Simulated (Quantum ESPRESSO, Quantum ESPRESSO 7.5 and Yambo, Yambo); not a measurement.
## BaO2 (Cmmm): one start, several treatments of the self-energy

How much does the gap of BaO2 (Cmmm) depend on the approximation to the self-energy?

Calculated with Quantum ESPRESSO 7.5 and Yambo 5.3.0; LDA and many-body steps on it, plane waves.

## Step 1: The structure

It takes space group Cmmm (No. 65, orthorhombic). Conventional cell: a = 3.875 Å, b = 7.921 Å, c = 3.664 Å, α = 90.00°, β = 90.00°, γ = 90.00°. Nearest to Ba lie 8 O at 2.77 Å. O has 1 O at 1.52 Å and 4 Ba at 2.77 Å nearest. Farther neighbours and most contacts between anions are not listed.

As a file:

```cif
data_structure
_symmetry_space_group_name_H-M 'P 1'
_symmetry_Int_Tables_number 1
_cell_length_a 4.4091
_cell_length_b 4.4091
_cell_length_c 3.6637
_cell_angle_alpha 90.000
_cell_angle_beta 90.000
_cell_angle_gamma 127.859
_cell_volume 56.23
loop_
_atom_site_label
_atom_site_type_symbol
_atom_site_fract_x
_atom_site_fract_y
_atom_site_fract_z
_atom_site_occupancy
Ba1 Ba 0.00000 0.00000 0.00000 1
O2 O 0.40385 0.59615 0.50000 1
O3 O 0.59615 0.40385 0.50000 1
```

The cell and positions are those that the Materials Project relaxed with its own functionals (PBE, PBE+U or r2SCAN), kept fixed. Spin-orbit coupling is left out unless a step names it.

## Step 2: Empty states on the mesh, 4×4×4 mesh, 178 bands

This step: Quantum ESPRESSO 7.5; DFT, LDA, plane waves, norm-conserving pseudopotentials.

The sums over transitions need many empty states on a uniform mesh; this step solves for them.

The input, pw.in:

```
&control
  calculation = 'nscf'
  prefix = 'x'
  outdir = 'o'
  pseudo_dir = 'pseudo'
/
&system
  ibrav = 0
  nat = 3
  ntyp = 2
  ecutwfc = 72.0
  nbnd = 178
  force_symmorphic = .true.
/
&electrons
  conv_thr = 1e-9
  electron_maxstep = 80
  diago_full_acc = .true.
  diago_thr_init = 5e-6
/
ATOMIC_SPECIES
  Ba 137.33 Ba.upf
  O 15.999 O.upf
CELL_PARAMETERS angstrom
  1.9377000000 -3.9604690000 0.0000000000
  1.9377000000 3.9604690000 0.0000000000
  0.0000000000 0.0000000000 3.6637400000
ATOMIC_POSITIONS crystal
  Ba 0.0000000000 0.0000000000 0.0000000000
  O 0.4038530000 0.5961470000 0.5000000000
  O 0.5961470000 0.4038530000 0.5000000000
K_POINTS automatic
  4 4 4 0 0 0
```

On the command line:

```sh
> OMP_NUM_THREADS=1 mpirun -n 4 pw.x -nk 4 -in pw.in > pw.out
```

The program printed:

```text
Program PWSCF v.7.5 starts

     This program is part of the open-source Quantum ESPRESSO suite
     for quantum simulation of materials; please cite
         "P. Giannozzi et al., J. Phys.:Condens. Matter 21 395502 (2009);
         "P. Giannozzi et al., J. Phys.:Condens. Matter 29 465901 (2017);
         "P. Giannozzi et al., J. Chem. Phys. 152 154105 (2020);
     in publications or presentations arising from this work. More details at

     Atomic positions and unit cell read from directory:
     o/x.save/

     Message from routine setup:
[...]
k = 0.0000 0.0000-0.6017 (  3898 PWs)   bands (ev):

[...]
62.9409  63.5129  64.3053  65.2360  65.2909  65.3800  66.2584  66.2675
     [... 11 further rows ...]
   111.7507 112.0810 114.1672 114.3990 117.3265 117.3958 117.5737 117.7709
   118.0122 118.0408

          k = 0.2844 0.1392 0.0000 (  3932 PWs)   bands (ev):

     [... further k-points ...]

     highest occupied, lowest unoccupied level (ev):     6.9555    9.1631

     XML data file, pseudopotentials, collected wavefunctions

=------------------------------------------------------------------------------=
   JOB DONE.
=------------------------------------------------------------------------------=
```

Wall time 33 s (4 MPI ranks of Arm Neoverse V2, shared host); peak memory 0.45 GiB.

This step gave:

```
gap                                                           : 2.208 eV
k of the valence top                                          : -0.5, -0.5, -0.5
k of the conduction bottom                                    : 0, 0, 0
least direct gap                                              : 2.353 eV
k points computed                                             : 21
lowest point of the top converged band, above the valence top : 109.2004 eV
```

On this mesh the gap is 2.208 eV.

The density comes from a self-consistent run that is not shown.

## Step 3: Conversion and set-up

This step: Yambo 5.3.0; conversion and set-up on LDA, plane waves, norm-conserving pseudopotentials.

The states are converted to the many-body program's format and the q mesh is built.

On the command line:

```sh
> (cd o/x.save; p2y > p2y.log; mv SAVE ../..); yambo > setup.log
```

The program printed:

```text
 Yambo, version 5.3.0

 [02] CORE Variables Setup
 =========================

  [02.01] Unit cells
  ==================

  Cell kind             :  FC-ORTHOROMBIC (b<a)
  Atoms in the cell     :  Ba  O
  number of Ba atoms    :  1
  number of O  atoms    :  2

  List of atomic masses
  Mass of Ba    :  137.3300
  Mass of O     :  15.99900

  List of atomic coordinates    : [cc]
  Ba1       :  0.000000  0.000000  0.000000  order 1
  O1       :  3.661722  1.439167  3.461733  order 2
  O2       :  3.661722 -1.439167  3.461733  order 3

[...]
rlu = crystal or reduced units; cc = cartesian coordinates; iku = interal k-units

 Q [ 1]         [rlu]:  0.000000  0.000000  0.000000
 Q [ 2]         [rlu]:  0.000000  0.000000  0.250000
 Q [ 3]         [rlu]:  0.000000  0.000000 -0.500000
[...]
Q [ 8]         [rlu]:  0.62783E-16 -0.50000      0.25000
 Q [ 9]         [rlu]:  0.62783E-16 -0.50000     -0.50000
 Q [10]         [rlu]:  0.250000  0.250000  0.000000
     [... 9 further rows ...]
 Q [20]         [rlu]:  0.500000 -0.500000  0.250000
 Q [21]         [rlu]:  0.500000 -0.500000  0.500000

  [03.01] X indexes
  =================

   [03.01.01] Sigma indexes
   ========================

 [06] Game Over & Game summary
```

## Step 4: G0W0, Godby-Needs plasmon pole

G0W0 replaces the xc potential by the self-energy, built once from these orbitals. Only a window of levels is corrected, while the sums run over the empty bands that the input names.

This step: G0W0 on LDA, plane waves, norm-conserving pseudopotentials.

The input, gw2.in:

```
HF_and_locXC
gw0
dyson
ppa
em1d
rim_cut
RandQpts= 1000000
RandGvec= 1 RL
EXXRLvcs= 72 Ry
VXCRLvcs= 288 Ry
Chimod= "HARTREE"
% BndsRnXp
 1 | 79 |
%
NGsBlkXp= 8.5 Ry
% LongDrXp
 1 | 1 | 1 |
%
% GbndRnge
 1 | 79 |
%
DysSolver= "n"
ExtendOut
PPAPntXp= 27.21138 eV
% QPkrange
 21 | 21 | 10 | 13 |
 1 | 1 | 10 | 13 |
%
```

On the command line:

```sh
> OMP_NUM_THREADS=1 mpirun -n 4 yambo -F gw2.in -J gw2 -C gw2 > gw2.log
```

The program printed:

```text
 Yambo, version 5.3.0

 [02] CORE Variables Setup
 =========================

  [... cell, symmetries and grids as in the set-up ...]

  [02.05] Energies & Occupations
  ==============================

  [X] === General ===
  [X] Electronic Temperature                        :  0.000000  0.000000 [eV K]
  [X] Bosonic    Temperature                        :  0.000000  0.000000 [eV K]
  [X] Finite Temperature mode                       : no
  [X] El. density                                   :  0.39123E+24 [cm-3]
  [X] Fermi Level                                   :  6.955501 [eV]

  [X] === Gaps and Widths ===
  [X] Conduction Band Min                           :  2.207563 [eV]
  [X] Valence Band Max                              :  0.000000 [eV]
  [X] Filled Bands                                  :  11
  [X] Empty Bands                                   :   12  178
  [X] Direct Gap                                    :  2.352642 [eV]
  [X] Direct Gap localized at k                     :  1
  [X] Indirect Gap                                  :  2.207563 [eV]
  [X] Indirect Gap between kpts                     :  21   1
  [X] Last valence band width                       :  1.303748 [eV]
  [X] 1st conduction band width                     :  1.787294 [eV]

 [03] Transferred momenta grid and indexing
 ==========================================

 IBZ Q-points                                      :  21
 BZ  Q-points                                      :   64

 K/Q-points units:
 rlu = crystal or reduced units; cc = cartesian coordinates; iku = interal k-units

 Q [ 1]         [rlu]:  0.000000  0.000000  0.000000
 Q [ 2]         [rlu]:  0.000000  0.000000  0.250000
 Q [ 3]         [rlu]:  0.000000  0.000000 -0.500000
 Q [ 4]         [rlu]: -0.31392E-16  0.25000       0.0000
 Q [ 5]         [rlu]: -0.31392E-16  0.25000      0.25000
 Q [ 6]         [rlu]: -0.31392E-16  0.25000     -0.50000
 Q [ 7]         [rlu]:  0.62783E-16 -0.50000       0.0000
 Q [ 8]         [rlu]:  0.62783E-16 -0.50000      0.25000
 Q [ 9]         [rlu]:  0.62783E-16 -0.50000     -0.50000
 Q [10]         [rlu]:  0.250000  0.250000  0.000000
     [... 9 further rows ...]
 Q [20]         [rlu]:  0.500000 -0.500000  0.250000
 Q [21]         [rlu]:  0.500000 -0.500000  0.500000

 [04] Coloumb potential Random Integration (RIM)
 ===============================================

  [04.01] RIM initialization
  ==========================

  * Diagonal components only detected *

  8 x (sBL volume)        :  0.081708 [a.u.]
  sBZ random points       :  1000000
  Points outside the sBZ  :   7992931
  RL volume               :  0.653665 [a.u.]
  Integrated volume       :  0.654243 [a.u.]

  [04.02] RIM integrals
  =====================

  Gamma point sphere radius             :  0.078712 [a.u.]
  Points outside the sphere             :   799693
  [Int_sBZ(q=0) 1/q^2]*(Vol_sBZ)^(-1/3) =:  7.701057
                                 should be <:  7.795600

  Summary of Coulomb integrals for non-metallic bands |Q|[au] RIM/Bare

  Q [1] 0.100000E-4 0.987872 * Q [16] 0.209882 1.014117
  Q [2] 0.226880 1.080104 * Q [4] 0.238784 1.065053
  Q [17] 0.309071 1.046250 * Q [5] 0.329382 1.054537
  Q [13] 0.380944 1.016938 * Q [19] 0.419763 1.007319
  Q [10] 0.428977 1.025008 * Q [14] 0.443388 1.019315
  Q [3] 0.453760 1.026040 * Q [20] 0.477154 1.011734
  Q [7] 0.477569 1.018119 * Q [11] 0.485280 1.022636
  Q [18] 0.499949 1.020148 * Q [6] 0.512754 1.021293
  Q [8] 0.528722 1.017143 * Q [15] 0.592467 1.013546
  Q [21] 0.618142 1.010835 * Q [12] 0.624436 1.014676
  Q [9] 0.658764 1.012311

 [05] Dipoles
 ============

  [05.01] Setup: observables and procedures
  =========================================

 [06] Dynamic Dielectric Matrix (PPA)
 ====================================

 [WR./gw2//ndb.pp]---------------------------------------------------------------
  Brillouin Zone Q/K grids (IBZ/BZ)                :   21   64   21   64
  RL vectors                                       :   5301 [WF]
[...]
wavefunctions                                    : Slater exchange(X)+Perdew & Wang(C)
  Global Gauge                                     : length
  X matrix size                                    :  143
  X band range                                     :    1   79
  X e/h energy range                               : -1.000000 -1.000000 [eV]
  X Time ordering                                  : R
  X Hxc Kernel                                     : HARTREE
  X Drude frequency                                :  0.000000  0.000000
  X poles                                          :  100.0000 [o/o]
  RL vectors in the sum                            :   5301
  [r,Vnl] included                                 : yes
  Field direction                                  :  0.577350E-5  0.577350E-5  0.577350E-5
  BZ energy Double Grid                            : no
  BZ energy DbGd points                            : 0
  BZ Q point size factor                           : -1.000000
  X Optical Averaged directions                    : none

 [07] Local Exchange-Correlation + Non-Local Fock
 ================================================

 [VXC] Plane waves :  31347
 [EXS] Plane waves :   3923

 QP @ state[ 1 ] K range:  1  1
 QP @ state[ 1 ] b range:  10  13
 QP @ state[ 2 ] K range:  21  21
 QP @ state[ 2 ] b range:  10  13

 [xc] Functional : Slater exchange(X)+Perdew & Wang(C)
 [xc] LIBXC used to calculate xc functional
  PP Number of Atomic Species                      :  2
  NLCC RL compoments                               :  31347
  PP Number of Atomic Species                      :  2
  NLCC RL compoments                               :  31347

 [xc] E_xc :  -10.51390 [Ha]
      E_xc :  -21.02779 [Ry]

  Local XC kind (lXC) : Slater exchange(X)+Perdew & Wang(C)
  Non-Local XC kind (nlXC) : Hartree-Fock

  Corrections @ K [1] :  [eV]
 <10|nlXC|10> = -23.46799  0.23744E-17 <10|lXC|10> = -17.79761 -0.24684E-23
 <11|nlXC|11> = -25.06547  0.14250E-16 <11|lXC|11> = -19.42509 -0.40208E-24
 <12|nlXC|12> = -4.620770  0.27387E-17 <12|lXC|12> = -9.535905 -0.37763E-15
 <13|nlXC|13> = -5.280546 -0.68044E-18 <13|lXC|13> = -10.26605 -0.20680E-23

  Corrections @ K [21] :  [eV]
 <10|nlXC|10> = -23.72461 -0.11450E-16 <10|lXC|10> = -18.20142 -0.47204E-16
 <11|nlXC|11> = -25.37043  0.88578E-17 <11|lXC|11> = -19.71701  0.49538E-25
 <12|nlXC|12> = -8.897261  0.64866E-18 <12|lXC|12> = -14.24977 -0.28323E-15
 <13|nlXC|13> = -9.159652 -0.13648E-17 <13|lXC|13> = -15.65216  0.47204E-15

  [07.01] Hartree-Fock occupations report
  =======================================

  [Hartree-Fock] === General ===
  [Hartree-Fock] Electronic Temperature             :  0.000000  0.000000 [eV K]
  [Hartree-Fock] Bosonic    Temperature             :  0.000000  0.000000 [eV K]
  [Hartree-Fock] Finite Temperature mode            : no
  [Hartree-Fock] El. density                        :  0.39123E+24 [cm-3]
  [Hartree-Fock] Fermi Level                        :  6.955501 [eV]

  [Hartree-Fock] === Gaps and Widths ===
  [Hartree-Fock] Conduction Band Min                :  2.328973 [eV]
  [Hartree-Fock] Valence Band Max                   : -0.110194 [eV]
  [Hartree-Fock] Filled Bands                       :  11
  [Hartree-Fock] Empty Bands                        :   12  178
  [Hartree-Fock] Direct Gap                         :  2.631655 [eV]
  [Hartree-Fock] Direct Gap localized at k          :  19
  [Hartree-Fock] Indirect Gap                       :  2.439168 [eV]
  [Hartree-Fock] Indirect Gap between kpts          :  20  16
  [Hartree-Fock] Last valence band width            :  5.675259 [eV]
  [Hartree-Fock] 1st conduction band width          :  5.481711 [eV]

 [08] Dyson equation: Newton solver
 ==================================

  [08.01] G0W0 (W PPA)
  ====================

  [  GW  ] Bands range     :    1   79
  [GW/PPA] G damping       :  0.100000 [eV]

  QP @ state[ 1 ] K range:  1  1
  QP @ state[ 1 ] b range:  10  13
  QP @ state[ 2 ] K range:  21  21
  QP @ state[ 2 ] b range:  10  13

   Sc/G bands                                       :    1   79
   Sc/G damping                                     :  0.100000 ev
   Sc bands terminator                              : no
   Sx RL components                                 :   3923

   QP @ state[ 1 ] K range                          :  1  1
   QP @ state[ 1 ] b range                          :  10  13
   QP @ state[ 2 ] K range                          :  21  21
   QP @ state[ 2 ] b range                          :  10  13
   GF energies kind                                 : Slater exchange(X)+Perdew & Wang(C)
   GF WF`s kind                                     : Slater exchange(X)+Perdew & Wang(C)
   Xs energies kind                                 : Slater exchange(X)+Perdew & Wang(C)
   Xs WF`s kind                                     : Slater exchange(X)+Perdew & Wang(C)

 [11] Game Over & Game summary
```

Numbers from this step:

* G0W0 gap on the points computed: 4.027 eV
* starting gap on the mesh: 2.208 eV
* k of the valence top: -0.5, -0.5, -0.5
* k of the conduction bottom: 0, 0, 0
* least direct G0W0 gap on the computed points: 4.204 eV
* Z at the valence top: 0.7740
* Z at the conduction bottom: 0.8569

The gap on the mesh goes from 2.21 eV to 4.03 eV, a correction of +1.82 eV.

(Continued in part 2 of 2.)

[Paths, hosts, dates, memory and timing lines, banners, echoed tables and standing remarks are left out of the program output.]

[Logs are printed without paths, hosts, clocks, repeated set-up lines and the standing remarks that a program may print on its own settings, such as how far it seeks lower states.]

[Runs of the session that timed out or met a known fault of the program may be left out.]

[Hosts, paths, dates, database ids (printed as entryN), source tags and the programs' standing remarks are cut or masked in the printed files.]
